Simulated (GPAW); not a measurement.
BaF2 (Fm-3m): how ε∞ follows the gap

The empty bands of BaF2 (Fm-3m) are shifted up rigidly by Δ, and ε∞ is computed for each shift.

The structure is cubic, space group Fm-3m (No. 225). The conventional cell has a = 6.200 Å, b = 6.200 Å, c = 6.200 Å, α = 90.00°, β = 90.00°, γ = 90.00°. Ba on site a has 8 F at 2.68 Å as nearest neighbours. Around F on site c lie 4 Ba at 2.68 Å.

Method: GPAW 26.7.0, LDA, RPA, k-mesh 8×8×8, local fields up to 50 eV, Lorentzian half width 0.15 eV.

Launch of the response step: `OMP_NUM_THREADS=1 python df.py`. The series took 2.9 min in all, its band step included, on 1 thread of Arm Neoverse V1 (shared host).

| Δ (eV) | ε∞ |
| --- | --- |
| 0.00 | ? |
| 0.40 | 2.278 |
| 0.80 | 2.243 |
| 1.20 | 2.209 |
| 1.60 | 2.178 |
| 2.00 | 2.148 |

With one effective transition at E₀ and fixed dipole strength, ε∞ − 1 = A/(E₀ + Δ), so 1/(ε∞ − 1) is linear in Δ.

Working, on the rows shown:

| x = Δ (eV) | y = 1/(ε∞ − 1) |
| --- | --- |
| 0.4 | 0.782473 |
| 0.8 | 0.804505 |
| 1.2 | 0.82713 |
| 1.6 | 0.848896 |
| 2 | 0.87108 |

Means: x̄ = 1.2, ȳ = 0.82682. Σ(x − x̄)(y − ȳ) = 0.08864, Σ(x − x̄)² = 1.6. Slope = 0.08864 / 1.6 = 0.0554; intercept = ȳ − slope · x̄ = 0.76033. Turned back into ε∞, the line misses the rows shown by at most 0.00046.

What does the fit predict for the withheld row, and how well does it do?

At x = 0 the line gives y = 0.76033, that is 2.315. The run gave 2.316, so the extrapolation is off by 0.00079, 0.5 % of the range in the table.

Refitted with all rows, the slope is 0.05556 and the intercept 0.7601. These give E₀ = intercept/slope = 13.7 eV, far above the least direct gap of 6.49 eV: most of the screening comes from transitions well over the edge. Over the first step ε∞ falls by 4 % per eV. Excitons are left out; LDA gaps are as a rule too small. The values come from a sum over the points of one k-mesh and carry its error, which grows as the direct gap shrinks. This version of GPAW has incomplete matrix elements in the optical limit, which can lower ε − 1 by up to a tenth where first-row anions or d states rule. Spin-orbit coupling is left out.
